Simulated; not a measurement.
# Collinear magnetic orders of CoO in P3m1, not its usual structure

Does CoO in P3m1, not its usual structure prefer parallel or opposed moments?

Program: an electronic-structure code. Level of theory: LDA with U = 2.8 eV on Co d; plane-wave spin-polarised DFT, collinear, default PAW files, self-consistent single point. Results are calculated unless marked as measured.

In doubt: warnings of the run leave room for a lower electronic state (step 2), so energies may not be the lowest and differences between runs may mislead.

### Step 1. Set-up

Symmetry: P6_3mc, No. 186, hexagonal system. Conventional cell: a = 3.198 Å, b = 3.198 Å, c = 5.229 Å, α = 90.00°, β = 90.00°, γ = 120.00°. Co has 4 O at 1.92 to 1.97 Å nearest. Nearest to O lie 4 Co at 1.92 to 1.97 Å. Farther neighbours and most contacts between anions are not listed.

### Step 2. Order 1, typed as ferro ++

The first start has every moment pointing the same way.

input.yaml reads:

```yaml
crystal:
  lattice:
    - [3.1976457435, 0.0, 0.0]
    - [-1.5988228718, 2.7692424462, 0.0]
    - [0.0, 0.0, 5.22870971]
  atoms:
    - { symbol: Co, position: [0.0, 0.0, 0.00347414], spin: 3.0 }
    - { symbol: Co, position: [0.33333333, 0.66666667, 0.50336241], spin: 3.0 }
    - { symbol: O, position: [0.0, 0.0, 0.37160885] }
    - { symbol: O, position: [0.33333333, 0.66666667, 0.8715556] }
magnetization:
  spin_polarized: true
kpoints:
  mp_grid: { grid: [8, 8, 6] }
hamiltonian:
  xc: lda
  hubbard: { sites: [{ species: Co, l: d, u_eff: 2.8 }] }
scf:
  occupations: { method: fermi_dirac, width: 0.05 }
checkpoint:
  write: ground.run
  compress: false
  write_wavefunctions: false
  write_every: 100000
```

Command:

```
$ dft run input.yaml --threads 2 --pin off --max-ram 5120MiB --backend cpu --events-out ev --progress --plain --runs-dir out
```

Numbers of over 12 decimals in the logs are rounded to 6 here.

The program printed:

```text
Co: projections on atomic orbitals take those of the free atom [Ne] 3s2 3p6 3d7 4s2, of charge +0.00 (hamiltonian.pseudopotentials.projection_atoms); the dataset's partial waves leave at most 1.4e-6 of an orbital's norm unspanned inside its sphere
O: projections on atomic orbitals take those of the free atom [He] 2s2 2p4, of charge +0.00 (hamiltonian.pseudopotentials.projection_atoms); the dataset's partial waves leave at most 1.9e-8 of an orbital's norm unspanned inside its sphere
Engine: dft, aarch64-unknown-linux-gnu
Pseudopotentials: kind: paw
Pseudopotential: Co, paw, valence charge 17, recommended cutoff 420 eV (normal), Co.paw
Pseudopotential: O, paw, valence charge 6, recommended cutoff 420 eV (normal), O.paw
Functional definition: SPW92
  exchange = slater_x
  correlation = pw_c
Crystal: 4 atoms, lattice volume = 46.301 Å³
Basis set: ecut = 420 eV, 917 PW (Γ)
Bands: 32, of which v1, the nominal top of the filled ones, is band 23 counted from 1 (22 counted from 0)
Symmetry: 6 space group operations
Space group: P3m1 (ITA 156), of the structure as read, at distance tolerance 3.6e-5 Å
Magnetic group: BNS 156.49 (UNI 1279), of the structure as read, at distance tolerance 3.6e-5 Å
k-points: 50 of 384 (time reversal used)
Non-local potential: Co, projectors of the file, l = 0: 3, l = 1: 2, l = 2: 3, l = 3: 1
Non-local potential: O, projectors of the file, l = 0: 2, l = 1: 2, l = 2: 1
PAW form: soft (Blöchl's): semilocal exchange-correlation on the pseudo side does not see the compensation charge
PAW frozen core: Co, regenerated for the run's functional, and the local potential with it (the file was generated under x = pbe(κ = 0.804, μ = 0.219515), c = pbe(β = 0.066725))
PAW frozen core: O, regenerated for the run's functional, and the local potential with it (the file was generated under x = pbe(κ = 0.804, μ = 0.219515), c = pbe(β = 0.066725))
PAW one-centre angular grid: Co, 590 points (default); XC on 64 Gauss nodes
PAW one-centre angular grid: O, 110 points (default); XC on 64 Gauss nodes
Initial density: superposition of atomic densities (chi_scale 0.1, normalization cell, long waves kept (reshape's long-wave potential 0.00 eV rms))
Starting moments: Σ|m| = 6 μB on 2 of 4 sites
Initial wavefunctions: pseudopotential atomic-orbital guess
Functional: x = slater, c = lda
SCF iter   1: F=—  HF=-11233.315976 eV  |F-HF|=—  |Δ(HF+E_count)|=         —  Δρ=2.89e-1 (↑7.32e-2 ↓2.89e-1)  dr2=4.47e1  dr2_m=6.24e0  M=3.649 μB ∫|m|=3.649 μB  β_m=0.30  ethr=3.10e-3  ⟨swp⟩=5.5  Hψ=12028  notcnv=0
preconditioner: auto → Kerker (q_TF=auto, 2.725 Å⁻¹)  [metal: Δε(μ)=0.006 eV  Ē_g=12.510 eV  σ=0.050 eV  W_gap=0.03  n_scr=22 (ndim 8)  ℏωp=29.9 eV  f_vac=0.000  D(μ)=4.35/eV (n_scr^D=54)]
spin=Collinear: Kerker preconditioning applied to the charge; magnetization (m = ρ↑ − ρ↓) channel mixes plain (no charge-response kernel on spin).
SCF iter   2: F=—  HF=-11229.819942 eV  |F-HF|=—  |Δ(HF+E_count)|=    3.50e0  Δρ=8.03e-2 (↑5.03e-2 ↓8.03e-2)  dr2=2.29e0  dr2_m=7.86e-1  M=6.000 μB ∫|m|=6.000 μB  β_m=1.00  ethr=3.10e-3  ⟨swp⟩=3.0  Hψ=7545  notcnv=0  defer=244
SCF iter   3: F=—  HF=-11229.559239 eV  |F-HF|=—  |Δ(HF+E_count)|=   2.61e-1  Δρ=3.05e-2 (↑3.03e-2 ↓3.05e-2)  dr2=7.69e-1  dr2_m=4.69e-2  M=5.999 μB ∫|m|=5.999 μB  β_m=0.30  ethr=3.10e-3  ⟨swp⟩=2.2  Hψ=5549  notcnv=0  defer=241
SCF iter   4: F=—  HF=-11230.130133 eV  |F-HF|=—  |Δ(HF+E_count)|=   5.71e-1  Δρ=3.59e-2 (↑2.32e-2 ↓3.59e-2)  dr2=8.19e-1  dr2_m=5.29e-2  M=5.918 μB ∫|m|=5.919 μB  β_m=0.30  ethr=1.67e-3  ⟨swp⟩=3.0  Hψ=6419  notcnv=0  defer=243
Mixer restart at iter 4: flushing history
spin-set hold released at iteration 4 (site moments contracting): the magnetisation degrees of freedom join the quasi-Newton model from the next iteration; the mixer history was flushed
SCF iter   5: F=—  HF=-11230.193123 eV  |F-HF|=—  |Δ(HF+E_count)|=   6.30e-2  Δρ=1.22e-2 (↑1.09e-2 ↓1.22e-2)  dr2=6.32e-2  dr2_m=3.00e-2  M=5.997 μB ∫|m|=5.998 μB  β_m=0.41  ethr=1.67e-3  ⟨swp⟩=2.5  Hψ=5417  notcnv=0  defer=267
SCF iter   6: F=—  HF=-11230.496717 eV  |F-HF|=—  |Δ(HF+E_count)|=   3.04e-1  Δρ=1.23e-2 (↑6.61e-3 ↓1.23e-2)  dr2=4.71e-2  dr2_m=2.64e-2  M=5.999 μB ∫|m|=6.001 μB  β_m=0.45  ethr=1.37e-4  ⟨swp⟩=2.2  Hψ=3784  notcnv=0  defer=269
SCF iter   7: F=—  HF=-11230.820268 eV  |F-HF|=—  |Δ(HF+E_count)|=   3.24e-1  Δρ=7.81e-3 (↑4.22e-3 ↓7.81e-3)  dr2=2.98e-2  dr2_m=5.51e-3  M=6.000 μB ∫|m|=6.003 μB  β_m=0.60  ethr=1.02e-4  ⟨swp⟩=2.1  Hψ=5795  notcnv=0  defer=297
SCF iter   8: F=—  HF=-11230.848609 eV  |F-HF|=—  |Δ(HF+E_count)|=   2.83e-2  Δρ=3.72e-3 (↑2.80e-3 ↓3.72e-3)  dr2=9.24e-3  dr2_m=1.12e-3  M=6.000 μB ∫|m|=6.004 μB  β_m=0.53  ethr=6.48e-5  ⟨swp⟩=2.0  Hψ=5748  notcnv=0  defer=302
SCF iter   9: F=—  HF=-11230.848540 eV  |F-HF|=—  |Δ(HF+E_count)|=   6.84e-5  Δρ=1.30e-3 (↑1.30e-3 ↓1.12e-3)  dr2=1.13e-3  dr2_m=3.24e-4  M=6.000 μB ∫|m|=6.004 μB  β_m=0.75  ethr=2.01e-5  ⟨swp⟩=2.1  Hψ=4997  notcnv=0  defer=330
[...]
SCF iter  11: F=—  HF=-11230.848760 eV  |F-HF|=—  |Δ(HF+E_count)|=   4.35e-5  Δρ=2.17e-4 (↑1.19e-4 ↓2.17e-4)  dr2=4.51e-5  dr2_m=4.13e-6  M=6.000 μB ∫|m|=6.004 μB  β_m=0.87  ethr=5.84e-7  ⟨swp⟩=2.2  Hψ=4186  notcnv=0  defer=328
SCF iter  12: F=—  HF=-11230.848777 eV  |F-HF|=—  |Δ(HF+E_count)|=   1.71e-5  Δρ=7.60e-5 (↑6.66e-5 ↓7.60e-5)  dr2=3.85e-6  dr2_m=5.14e-7  M=6.000 μB ∫|m|=6.004 μB  β_m=0.92  ethr=9.80e-8  ⟨swp⟩=2.1  Hψ=4067  notcnv=0  defer=328
SCF iter  13: F=—  HF=-11230.848779 eV  |F-HF|=—  |Δ(HF+E_count)|=   1.40e-6  Δρ=4.55e-5 (↑2.37e-5 ↓4.55e-5)  dr2=1.03e-6  dr2_m=1.22e-7  M=6.000 μB ∫|m|=6.004 μB  β_m=0.96  ethr=8.36e-9  ⟨swp⟩=2.0  Hψ=4281  notcnv=0  defer=328
SCF iter  14: F=—  HF=-11230.848779 eV  |F-HF|=—  |Δ(HF+E_count)|=   4.95e-7  Δρ=3.26e-5 (↑2.43e-5 ↓3.26e-5)  dr2=8.68e-7  dr2_m=3.04e-8  M=6.000 μB ∫|m|=6.004 μB  β_m=0.82  ethr=2.23e-9  ⟨swp⟩=2.0  Hψ=5172  notcnv=0  defer=328
SCF iter  15: F=-11230.848779 eV  HF=-11230.848779 eV  |F-HF|=3.32e-8  |Δ(HF+E_count)|=   1.25e-7  Δρ=1.12e-5 (↑6.70e-6 ↓1.12e-5)  dr2=6.37e-8  dr2_m=8.75e-9  M=6.000 μB ∫|m|=6.004 μB  ethr=2.17e-10  ⟨swp⟩=1.2  Hψ=7920  notcnv=0
SCF 1 converged in 15 iterations: F = -11230.848779 eV  dr2 = 6.37e-8
  greatest PAW one-centre occupation: 1.004 electrons in one spin orbital (limit 2), on the Co atom at site 1 (counted from 0), in its partial waves of l = 1
Symmetry: 3 space group operations
k-points: 68 of 384 (time reversal used)
Initial density: read from a saved state, or passed on in memory by an earlier SCF of this step, an earlier step, the calling program or the single point that the run made first
Starting moments: Σ|m| = 6 μB on 2 of 4 sites; this step starts from the density that it was given
Initial wavefunctions: those read from a saved state, or passed on in memory by an earlier step or the calling program
iter 1 solved again at ethr=1.39e-10 eV; its pass at ethr=2.17e-6 eV (dr2=6.38e-8 eV) is discarded
SCF iter   1: F=—  HF=-11230.848779 eV  |F-HF|=—  |Δ(HF+E_count)|=         —  Δρ=1.12e-5 (↑6.68e-6 ↓1.12e-5)  dr2=6.38e-8  dr2_m=8.76e-9  M=6.000 μB ∫|m|=6.004 μB  ethr=1.39e-10  ⟨swp⟩=1.0  Hψ=21355  notcnv=0
preconditioner: auto → Resta (q_TF=auto, 2.725 Å⁻¹)  ε∞=6.9  [insulator: Δε(μ)=0.378 eV  Ē_g=12.316 eV  σ=0.050 eV  W_gap=0.94  n_scr=22 (ndim 8)  ℏωp=29.9 eV  f_vac=0.054  D(μ)=0.01/eV (n_scr^D=0)  ε∞_Penn≈6.9]
spin=Collinear: Resta preconditioning applied to the charge; magnetization (m = ρ↑ − ρ↓) channel mixes plain (no charge-response kernel on spin).
SCF iter   2: F=—  HF=-11230.834536 eV  |F-HF|=—  |Δ(HF+E_count)|=   1.42e-2  Δρ=2.94e-3 (↑1.22e-3 ↓2.94e-3)  dr2=4.33e-3  dr2_m=4.57e-4  M=6.000 μB ∫|m|=6.004 μB  ethr=2.17e-6  ⟨swp⟩=1.0  Hψ=17567  notcnv=0
SCF iter   3: F=—  HF=-11230.848317 eV  |F-HF|=—  |Δ(HF+E_count)|=   1.38e-2  Δρ=4.64e-4 (↑4.61e-4 ↓4.64e-4)  dr2=1.55e-4  dr2_m=1.89e-5  M=6.000 μB ∫|m|=6.004 μB  ethr=2.17e-6  ⟨swp⟩=1.0  Hψ=12235  notcnv=0
SCF iter   4: F=—  HF=-11230.848779 eV  |F-HF|=—  |Δ(HF+E_count)|=   4.62e-4  Δρ=1.60e-5 (↑1.60e-5 ↓1.38e-5)  dr2=1.96e-7  dr2_m=6.42e-9  M=6.000 μB ∫|m|=6.004 μB  ethr=6.49e-7  ⟨swp⟩=1.0  Hψ=9248  notcnv=0
an SCF along what the orbitals of the run's state read of its open shells (or to have them read: on a GPU, or by another smearing), with 3 of the crystal's symmetry operations given up (68 k-points in place of 50), reached no lower state that the run goes on to. This is no proof of a minimum
WARN: an SCF from antiferromagnetic starting moments (-3.00, 3.00, 0.00, 0.00 Bohr magnetons, atom by atom) was not made, by what the run has read of turns of its moments that order reads lower: the deck asks for what bars it, or types moments that do (magnetization.spin_polarized, in the input reference, names some of the keys), or the run goes by scf.lower_state_search: light, the default, which as a rule tries one only behind a close that has lost an order of both signs, or on which an open d or half-filled 4f shell of a PAW file has lost a moment that was set nearer to Hund's than to what is left; [rest of the remark cut]
SCF converged after 15 iterations
Magnetization: 6.0000 μB (26.0000 up, 20.0000 down)
Absolute magnetization: 6.0023 μB (∫|ρ↑−ρ↓|, with the PAW one-centre terms)
Spin contamination: 0.0091 ħ² per cell (⟨S²⟩ above its minimum at these occupations)
Per-site moments (μB) at R_I (Å): [(2.385147, 0.794009), (2.385352, 0.794135), (0.260891, 0.794009), (0.261011, 0.794135)]
Free energy (F): -11230.848779 eV
Harris-Foulkes:  -11230.848779 eV  (|F-HF|=3.32e-8)
Internal energy: -11230.848704 eV  (E = F + TS)
E sigma→0 (E₀):  -11230.848741 eV
Entropy (-TS):   -0.000075 eV (-0.019 meV/atom)
Fermi energy:    10.469819 eV
--- Per-component energies (eV) ---
  E_band       = -768.417361
  E_kinetic    = 1235.481864
  E_local      = -7803.958620  (includes V_loc(G=0)·N_el)
  E_nonlocal   = 1039.534030
  E_hartree    = 3209.922703
  E_xc         = -451.188368
  E_vxc        = -583.897229  (∫ρ·V_xc dr)
  E_hubbard    = 1.335005  (on-site DFT+U / exact-exchange correction)
  E_vhub       = -17.940381  (the Hubbard potential's part of the band-sum identity)
  E_paw        = -3204.694089  (= ΣΔE_a)
  E_vpaw       = -1057.485481  (= ΣTr[D̂ρ^β])
  E_aug_tail   = 0.005225  (compensation charges beyond the density's cutoff)
  E_ewald      = -5258.316798
  E_core_change = 1.030344  (= ΣΔE_core)
  E_smearing   = -0.000075  (= −TS)
  E_closure    = -0.000000  (closes the sum)
  Σ components = -11230.848779   (vs F -11230.848779, Δ=0.00e0)
Occupation matrices written to <dir>
```

Elapsed: 36 s, on 2 threads of Arm Neoverse V1, shared host; peak memory 0.77 GiB.

Reading the cycles: dr2 is the Hartree energy of the density residual (eV), the measure of convergence; HF is the Harris–Foulkes estimate of the energy, which meets the free energy F at convergence.

Site moment by atom:

| atom | site moment (μB) |
| --- | --- |
| Co1 | 2.39 |
| Co2 | 2.39 |
| O3 | 0.26 |
| O4 | 0.26 |

The run ends ferromagnetic, with moments up to 2.39 μB.

### Step 3. Order 2, typed as antiferro q=(0,1/2,0) +−+−

Wavevectors q are in fractions of the reciprocal vectors of the first cell as typed.

Now an order with opposed moments, at the same cutoff and smearing.

The shells start from the occupation matrices of the lowest run so far, in the hope that the orders share one orbital state.

The cell is doubled to 8 atoms to hold this order.

input.yaml reads:

```yaml
crystal:
  lattice:
    - [3.1976457435, 0.0, 0.0]
    - [-3.1976457436, 5.5384848924, 0.0]
    - [0.0, 0.0, 5.22870971]
  atoms:
    - { symbol: Co, position: [0.0, 0.0, 0.00347414], spin: 3.0 }
    - { symbol: Co, position: [0.0, 0.5, 0.00347414], spin: -3.0 }
    - { symbol: Co, position: [0.33333333, 0.333333335, 0.50336241], spin: 3.0 }
    - { symbol: Co, position: [0.33333333, 0.833333335, 0.50336241], spin: -3.0 }
    - { symbol: O, position: [0.0, 0.0, 0.37160885] }
    - { symbol: O, position: [0.0, 0.5, 0.37160885] }
    - { symbol: O, position: [0.33333333, 0.333333335, 0.8715556] }
    - { symbol: O, position: [0.33333333, 0.833333335, 0.8715556] }
magnetization:
  spin_polarized: true
kpoints:
  mp_grid: { grid: [8, 4, 6] }
hamiltonian:
  xc: lda
  hubbard:
    occupation_matrices:
      a0_more:
        matrix:
          - [0.9913, 0.0, 0.0, 0.0, 0.0]
          - [0.0, 0.9959, 0.0, 0.0, 0.0028]
          - [0.0, 0.0, 0.9959, 0.0028, 0.0]
          - [0.0, 0.0, 0.0028, 0.9943, 0.0]
          - [0.0, 0.0028, 0.0, 0.0, 0.9943]
      a0_less:
        matrix:
          - [0.1553, 0.0, 0.0, 0.0, 0.0]
          - [0.0, 0.6802, 0.0, 0.0, 0.3903]
          - [0.0, 0.0, 0.6802, 0.3903, 0.0]
          - [0.0, 0.0, 0.3903, 0.4367, 0.0]
          - [0.0, 0.3903, 0.0, 0.0, 0.4367]
      a1_more:
        matrix:
          - [0.9913, 0.0, 0.0, 0.0, 0.0]
          - [0.0, 0.9959, 0.0, 0.0, -0.0028]
          - [0.0, 0.0, 0.9959, -0.0028, 0.0]
          - [0.0, 0.0, -0.0028, 0.9943, 0.0]
          - [0.0, -0.0028, 0.0, 0.0, 0.9943]
      a1_less:
        matrix:
          - [0.1553, 0.0, 0.0, 0.0, 0.0]
          - [0.0, 0.6805, 0.0, 0.0, -0.3903]
          - [0.0, 0.0, 0.6805, -0.3903, 0.0]
          - [0.0, 0.0, -0.3903, 0.4364, 0.0]
          - [0.0, -0.3903, 0.0, 0.0, 0.4364]
    sites:
      - { site: 0, l: d, u_eff: 2.8, starting_ns: [{ spin: up, occupation_matrix: a0_more }, { spin: down, occupation_matrix: a0_less }] }
      - { site: 1, l: d, u_eff: 2.8, starting_ns: [{ spin: up, occupation_matrix: a0_less }, { spin: down, occupation_matrix: a0_more }] }
      - { site: 2, l: d, u_eff: 2.8, starting_ns: [{ spin: up, occupation_matrix: a1_more }, { spin: down, occupation_matrix: a1_less }] }
      - { site: 3, l: d, u_eff: 2.8, starting_ns: [{ spin: up, occupation_matrix: a1_less }, { spin: down, occupation_matrix: a1_more }] }
scf:
  occupations: { method: fermi_dirac, width: 0.05 }
  lower_state_search: "off"
checkpoint:
  write: ground.run
  compress: false
  write_wavefunctions: false
  write_every: 100000
```

The program printed:

```text
[...]
Crystal: 8 atoms, lattice volume = 92.601 Å³
Basis set: ecut = 420 eV, 1833 PW (Γ)
Bands: 63, of which v1, the nominal top of the filled ones, is band 46 counted from 1 (45 counted from 0)
Symmetry: 2 space group operations
[...]
k-points: 66 of 192 (time reversal used)
[...]
Starting moments: Σ|m| = 12 μB on 4 of 8 sites
Starting magnetic order: antiferromagnet; a translation exchanges its spin sublattices: spin-degenerate at every k-point
[...]
the translation (0, 0.5, 0) carries every atom to within crystal.symmetry.tolerance of an atom of its element with the starting moment reversed, but both spin channels are solved: the dense FFT box has an odd point count along it
SCF iter   1: F=—  HF=-22468.874748 eV  |F-HF|=—  |Δ(HF+E_count)|=         —  Δρ=1.65e-1 (↑1.65e-1 ↓1.65e-1)  dr2=5.86e1  dr2_m=6.08e0  M=-0.000 μB ∫|m|=7.886 μB  β_m=0.30  ethr=3.10e-3  ⟨swp⟩=5.8  Hψ=28757  notcnv=0  defer=24
[...]
SCF iter  16: F=-22462.129771 eV  HF=-22462.129771 eV  |F-HF|=1.14e-8  |Δ(HF+E_count)|=   6.25e-8  Δρ=5.64e-6 (↑5.64e-6 ↓5.46e-6)  dr2=3.82e-8  dr2_m=9.49e-9  M=-0.000 μB ∫|m|=10.405 μB  ethr=1.09e-10  ⟨swp⟩=2.0  Hψ=14939  notcnv=0
SCF 1 converged in 16 iterations: F = -22462.129771 eV  dr2 = 3.82e-8
[...]
SCF converged after 16 iterations
Magnetization: -0.0000 μB (46.0000 up, 46.0000 down)
Absolute magnetization: 10.4067 μB (∫|ρ↑−ρ↓|, with the PAW one-centre terms)
[...]
Per-site moments (μB) at R_I (Å): [(2.268128, 0.794009), (-2.268127, 0.794009), (2.268263, 0.794135), (-2.268266, 0.794135), (-0.00767584, 0.794009), (0.00767814, 0.794009), (-0.00768706, 0.794135), (0.0076876, 0.794135)]
Free energy (F): -22462.129771 eV
[...]
Internal energy: -22462.129745 eV  (E = F + TS)
E sigma→0 (E₀):  -22462.129758 eV
Entropy (-TS):   -0.000025 eV (-0.003 meV/atom)
Fermi energy:    10.569701 eV
[...]
--- Specified on-site occupations, and those of the state reported ---
  electrons in the specified blocks: 29.4432 specified, 29.5478 found
  site 2 (l=d) ↓: largest change of an orbital's occupation 0.0382; electrons 2.3891 specified, 2.4526 found; spectral distance 0.0308
  site 3 (l=d) ↑: largest change of an orbital's occupation 0.0382; electrons 2.3891 specified, 2.4526 found; spectral distance 0.0307
[...]
Occupation matrices written to <dir>
```

It took 63 s on 2 threads; peak memory 0.83 GiB.

Site moment by atom:

```csv
atom,site moment (μB)
Co1,2.27
Co2,-2.27
Co3,2.27
Co4,-2.27
O5,-0.01
O6,0.01
O7,-0.01
O8,0.01
```

The run ends antiferromagnetic, with moments up to 2.27 μB, 54.0 meV an atom below the first run in free energy.

### Step 4. Start 3: antiferro +−

A self-consistent run from these starting moments shows which magnetic state they lead to.

The shells start from the occupation matrices of the lowest run so far, in the hope that the orders share one orbital state.

input.yaml reads:

```yaml
crystal:
  lattice:
    - [3.1976457435, 0.0, 0.0]
    - [-1.5988228718, 2.7692424462, 0.0]
    - [0.0, 0.0, 5.22870971]
  atoms:
    - { symbol: Co, position: [0.0, 0.0, 0.00347414], spin: 3.0 }
    - { symbol: Co, position: [0.33333333, 0.66666667, 0.50336241], spin: -3.0 }
    - { symbol: O, position: [0.0, 0.0, 0.37160885] }
    - { symbol: O, position: [0.33333333, 0.66666667, 0.8715556] }
magnetization:
  spin_polarized: true
kpoints:
  mp_grid: { grid: [8, 8, 6] }
hamiltonian:
  xc: lda
  hubbard:
    occupation_matrices:
      a0_more:
        matrix:
          - [0.9842, 0.0, 0.0011, -0.0007, 0.0]
          - [0.0, 0.9883, 0.0, 0.0, 0.0022]
          - [0.0011, 0.0, 0.9886, 0.0065, 0.0]
          - [-0.0007, 0.0, 0.0065, 0.986, 0.0]
          - [0.0, 0.0022, 0.0, 0.0, 0.9872]
      a0_less:
        matrix:
          - [0.1645, 0.0, 0.0201, 0.0166, 0.0]
          - [0.0, 0.6986, 0.0, 0.0, 0.3971]
          - [0.0201, 0.0, 0.6828, 0.392, 0.0]
          - [0.0166, 0.0, 0.392, 0.4574, 0.0]
          - [0.0, 0.3971, 0.0, 0.0, 0.4493]
      a1_more:
        matrix:
          - [0.9842, 0.0, -0.0011, -0.0007, 0.0]
          - [0.0, 0.9883, 0.0, 0.0, -0.0022]
          - [-0.0011, 0.0, 0.9886, -0.0065, 0.0]
          - [-0.0007, 0.0, -0.0065, 0.986, 0.0]
          - [0.0, -0.0022, 0.0, 0.0, 0.9872]
      a1_less:
        matrix:
          - [0.1645, 0.0, -0.0201, 0.0166, 0.0]
          - [0.0, 0.699, 0.0, 0.0, -0.397]
          - [-0.0201, 0.0, 0.6831, -0.392, 0.0]
          - [0.0166, 0.0, -0.392, 0.4571, 0.0]
          - [0.0, -0.397, 0.0, 0.0, 0.449]
    sites:
      - { site: 0, l: d, u_eff: 2.8, starting_ns: [{ spin: up, occupation_matrix: a0_more }, { spin: down, occupation_matrix: a0_less }] }
      - { site: 1, l: d, u_eff: 2.8, starting_ns: [{ spin: up, occupation_matrix: a1_less }, { spin: down, occupation_matrix: a1_more }] }
scf:
  occupations: { method: fermi_dirac, width: 0.05 }
  lower_state_search: "off"
checkpoint:
  write: ground.run
  compress: false
  write_wavefunctions: false
  write_every: 100000
```

The program printed:

```text
Warning: crystal.symmetry: narrowed to the stabiliser of the occupation matrices — unitary ops 6 → 2; lowered by the specified shells (site 0, l: d), (site 1, l: d); largest admitted image defect 2.1e-11, smallest excluded 3.0e-2 — at a splitting's scale: the group the occupation matrices' own texture admits
[...]
Crystal: 4 atoms, lattice volume = 46.301 Å³
Basis set: ecut = 420 eV, 917 PW (Γ)
[...]
Free energy (F): -11230.992674 eV
[...]
Internal energy: -11230.992671 eV  (E = F + TS)
E sigma→0 (E₀):  -11230.992673 eV
Entropy (-TS):   -0.000004 eV (-0.001 meV/atom)
Fermi energy:    10.493821 eV
[...]
--- Specified on-site occupations, and those of the state reported ---
  electrons in the specified blocks: 14.7739 specified, 14.7658 found
[...]
Occupation matrices written to <dir>
[key lines of the parts left out:]
SCF converged after 16 iterations
Magnetization: 0.0000 μB (23.0000 up, 23.0000 down)
```

It took 25 s on 2 threads; peak memory 0.52 GiB.

Site moment by atom:

| atom | site moment (μB) |
| --- | --- |
| Co1 | 2.30 |
| Co2 | -2.30 |
| O3 | -0.12 |
| O4 | 0.12 |

The run ends antiferromagnetic, with moments up to 2.30 μB, 36.0 meV an atom below the first run in free energy.

(Part 1 of 2 ends here.)

[Logs and program files are shortened in this print: banners, set-up blocks, solver, clock and traceback lines can be left out without a mark of their own.]

[Logs are printed without paths, hosts, clocks, repeated set-up lines and the standing remarks that a program may print on its own settings, such as how far it seeks lower states.]

[Hosts, paths, dates, database ids (printed as entryN), source tags and the programs' standing remarks are cut or masked in the printed files.]

[Where a cell is said to come from a database of computed structures, the database is the Materials Project.]
